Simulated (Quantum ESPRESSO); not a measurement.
# Simulated XPS, UPS and emission spectra of Ga, part 14 of 19

Aim: the valence spectrum of Ga from He I to hard X-rays, and which orbitals make each feature.

Quantum ESPRESSO 7.5; DFT, PBE, plane waves, ultrasoft GBRV pseudopotentials, scalar-relativistic (the session's first sound run).

So far, pressure (GPa): step 2 (the base run: self-consistent run) 1.30; step 6 (with spin–orbit coupling: self-consistent run) 1.99; step 8 (with PBEsol: self-consistent run) -2.22; step 12 (another volume: self-consistent run) 3.87.

### 16. Other settings: self-consistent run

Against step 2, at the same geometry, the cutoff, the density grid and the mixing change.

This step: DFT, PBE, plane waves, ultrasoft GBRV pseudopotentials, scalar-relativistic; changed: ecutwfc = 24, mixing_beta = 0.7, mixing_mode = "TF" (Quantum ESPRESSO 7.5).

Other settings are tried.

Input file scf.in:

```
&control
  calculation = 'scf'
  prefix = 'pes'
  outdir = './tmp'
  pseudo_dir = './pp'
  tprnfor = .true.
  tstress = .true.
/
&system
  ibrav = 0
  nat = 4
  ntyp = 1
  ecutwfc = 24.0
  ecutrho = 120.0
  occupations = 'smearing'
  nbnd = 50
  smearing = 'fd'
  degauss = 0.00367
/
&electrons
  conv_thr = 2.4e-08
  mixing_beta = 0.7
  electron_maxstep = 120
  mixing_mode = 'TF'
  mixing_ndim = 8
/
ATOMIC_SPECIES
Ga 69.7230 ga_pbe_v1.4.uspp.F.UPF
CELL_PARAMETERS angstrom
 2.261500000 -3.830500000 0.000000000
 2.261500000 3.830500000 0.000000000
 0.000000000 0.000000000 4.524000000
ATOMIC_POSITIONS crystal
Ga 0.345100000 0.654900000 0.419000000
Ga 0.154900000 0.845100000 0.919000000
Ga 0.654900000 0.345100000 0.581000000
Ga 0.845100000 0.154900000 0.081000000
K_POINTS automatic
10 10 8 0 0 0
```

Started as:

```console
> OMP_NUM_THREADS=1 mpirun -n 4 pw.x -nk 4 -in scf.in > scf.out
```

The program printed:

```text
[banner, memory and clock lines left out]
Program PWSCF v.7.5 starts

          URL

     Message from routine setup:
     using ibrav=0 with symmetry is DISCOURAGED, use correct ibrav instead

     G-vector sticks info

     bravais-lattice index     =            0
     lattice parameter (alat)  =       8.4060  a.u.
     unit-cell volume          =     528.9337 (a.u.)^3
     number of atoms/cell      =            4
     number of atomic types    =            1
     number of electrons       =        76.00
     number of Kohn-Sham states=           50
     kinetic-energy cutoff     =      24.0000  Ry
     charge density cutoff     =     120.0000  Ry
     scf convergence threshold =      2.4E-08
     mixing beta               =       0.7000
     number of iterations used =            8  TF        mixing
     Exchange-correlation=  SLA  PW   PBX  PBC
                           (   1   4   3   4   0   0   0)

     celldm(1)=   8.406013  celldm(2)=   0.000000  celldm(3)=   0.000000
     celldm(4)=   0.000000  celldm(5)=   0.000000  celldm(6)=   0.000000

     crystal axes: (cart. coord. in units of alat)
               a(1) = (   0.508400  -0.861121   0.000000 )
               a(2) = (   0.508400   0.861121   0.000000 )
               a(3) = (   0.000000   0.000000   1.017024 )

     reciprocal axes: (cart. coord. in units 2 pi/alat)
               b(1) = (  0.983478 -0.580638  0.000000 )
               b(2) = (  0.983478  0.580638 -0.000000 )
               b(3) = ( -0.000000  0.000000  0.983261 )

     PseudoPot. # 1 for Ga read from file:
     ./pp/ga_pbe_v1.4.uspp.F.UPF
     Pseudo is Ultrasoft + core correction, Zval = 19.0
     Generated by new atomic code, or converted to UPF format
     Using radial grid of  871 points,  6 beta functions with:
                l(1) =   0
                l(2) =   0
                l(3) =   1
                l(4) =   1
                l(5) =   2
                l(6) =   2
     Q(r) pseudized with  8 coefficients,  rinner =    1.250   1.250   1.250
                                                       1.250   1.250

     atomic species   valence    mass     pseudopotential
     Ga               19.00    69.72300     Ga( 1.00)

      8 Sym. Ops., with inversion, found ( 4 have fractional translation)

   Cartesian axes

     site n.     atom                  positions (alat units)
         1        Ga     tau(   1) = (   0.5083998   0.2667753   0.4261332  )
         2        Ga     tau(   2) = (   0.5083998   0.5943458   0.9346455  )
         3        Ga     tau(   3) = (   0.5083998  -0.2667753   0.5908912  )
         4        Ga     tau(   4) = (   0.5083998  -0.5943458   0.0823790  )

     number of k points=   155  Fermi-Dirac smearing, width (Ry)=  0.0037

     Number of k-points >= 100: set verbosity='high' to print them.

     Dense  grid:    11723 G-vectors     FFT dimensions: (  30,  30,  30)

     Smooth grid:     8369 G-vectors     FFT dimensions: (  30,  30,  30)

     Check: negative core charge=   -0.000010

     Initial potential from superposition of free atoms

     starting charge      72.0000, renormalised to      76.0000
     Starting wfcs are   48 randomized atomic wfcs +    2 random wfcs

     per-process dynamical memory:    46.7 Mb

     Self-consistent Calculation

     iteration #  1     ecut=    24.00 Ry     beta= 0.70
     Davidson diagonalization with overlap
     ethr =  1.00E-02,  avg # of iterations =  4.8

     negative rho (up, down):  7.190E-03 0.000E+00

     total energy              =   -1644.41894890 Ry
     estimated scf accuracy    <      38.80235448 Ry

     iteration #  2     ecut=    24.00 Ry     beta= 0.70
     Davidson diagonalization with overlap
     ethr =  1.00E-02,  avg # of iterations =  2.2

     negative rho (up, down):  4.386E-04 0.000E+00

     total energy              =   -1660.34889212 Ry
     estimated scf accuracy    <       6.74955748 Ry

     iteration #  3     ecut=    24.00 Ry     beta= 0.70
     Davidson diagonalization with overlap
     ethr =  8.88E-03,  avg # of iterations =  2.0

     total energy              =   -1660.68705152 Ry
     estimated scf accuracy    <       0.56058189 Ry

     iteration #  4     ecut=    24.00 Ry     beta= 0.70
     Davidson diagonalization with overlap
     ethr =  7.38E-04,  avg # of iterations =  2.2

     total energy              =   -1660.84421607 Ry
     estimated scf accuracy    <       0.07056836 Ry

     iteration #  5     ecut=    24.00 Ry     beta= 0.70
     Davidson diagonalization with overlap
     ethr =  9.29E-05,  avg # of iterations =  3.1

     total energy              =   -1660.86142647 Ry
     estimated scf accuracy    <       0.00330436 Ry

     iteration #  6     ecut=    24.00 Ry     beta= 0.70
     Davidson diagonalization with overlap
     ethr =  4.35E-06,  avg # of iterations =  5.5

     total energy              =   -1660.86094267 Ry
     estimated scf accuracy    <       0.00372554 Ry

     iteration #  7     ecut=    24.00 Ry     beta= 0.70
     Davidson diagonalization with overlap
     ethr =  4.35E-06,  avg # of iterations =  2.0

     total energy              =   -1660.86200905 Ry
     estimated scf accuracy    <       0.00089908 Ry

     iteration #  8     ecut=    24.00 Ry     beta= 0.70
     Davidson diagonalization with overlap
     ethr =  1.18E-06,  avg # of iterations =  2.1

     total energy              =   -1660.86219716 Ry
     estimated scf accuracy    <       0.00000436 Ry

     iteration #  9     ecut=    24.00 Ry     beta= 0.70
     Davidson diagonalization with overlap
     ethr =  5.74E-09,  avg # of iterations =  5.2

     total energy              =   -1660.86218418 Ry
     estimated scf accuracy    <       0.00005876 Ry

     iteration # 10     ecut=    24.00 Ry     beta= 0.70
     Davidson diagonalization with overlap
     ethr =  5.74E-09,  avg # of iterations =  3.0

     total energy              =   -1660.86219376 Ry
     estimated scf accuracy    <       0.00000093 Ry

     iteration # 11     ecut=    24.00 Ry     beta= 0.70
     Davidson diagonalization with overlap
     ethr =  1.22E-09,  avg # of iterations =  2.1

     End of self-consistent calculation

     Number of k-points >= 100: set verbosity='high' to print the bands.

     the Fermi energy is    10.3767 ev

!    total energy              =   -1660.86219401 Ry
     estimated scf accuracy    <          8.5E-09 Ry
     smearing contrib. (-TS)   =      -0.00062970 Ry
     internal energy E=F+TS    =   -1660.86156431 Ry

     The total energy is F=E-TS. E is the sum of the following terms:
     one-electron contribution =   -1410.73181186 Ry
     hartree contribution      =     733.45937929 Ry
     xc contribution           =    -193.74509644 Ry
     ewald contribution        =    -789.84403529 Ry

     convergence has been achieved in  11 iterations

     Forces acting on atoms (cartesian axes, Ry/au):

     atom    1 type  1   force =     0.00000000    0.00479091   -0.00106795
     atom    2 type  1   force =    -0.00000000   -0.00479091   -0.00106795
     atom    3 type  1   force =    -0.00000000   -0.00479091    0.00106795
     atom    4 type  1   force =    -0.00000000    0.00479091    0.00106795

     Total force =     0.009817     Total SCF correction =     0.000240

     Computing stress (Cartesian axis) and pressure

          total   stress  (Ry/bohr**3)                   (kbar)     P=     -973.91
  -0.00660739  -0.00000000   0.00000000         -971.98       -0.00        0.00
   0.00000000  -0.00660945   0.00000000            0.00     -972.28        0.00
   0.00000000   0.00000000  -0.00664471            0.00        0.00     -977.47

     XML data file, charge density, pseudopotentials, collected wavefunctions

                                        0.00s GPU  (    1790 calls)
```

The job ended after 44 s (4 MPI ranks of Arm Neoverse V2, shared host; 3 min of CPU time).

Residual by cycle:

cycle, log10 residual and a bar from the least value:
```
        1        2.7 ##############################
        2        2.0 ############################
        3        0.9 ########################
        4        0.0 #####################
        5       -1.3 #################
        6       -1.3 ##################
        7       -1.9 ################
        8       -4.2 ########
        9       -3.1 ############
       10       -4.9 ######
       11       -6.9
```

The run finished with changed settings (ecutwfc = 24, mixing_beta = 0.7 and mixing_mode = "TF"); it serves as a test.

(Continued in part 15 of 19.)

[Logs are printed without paths, hosts, clocks, repeated set-up lines and the standing remarks that a program may print on its own settings, such as how far it seeks lower states.]

[Hosts, paths, dates, database ids (printed as entryN), source tags and the programs' standing remarks are cut or masked in the printed files.]

[Maps of the electrostatic potential energy from the unnamed code leave out the sawtooth potential of an applied field or a dipole correction, so their vacuum need not be flat; work functions include it.]

[Peak lists hold at most the 14 tallest peaks of each spectrum; further lines can be left out.]
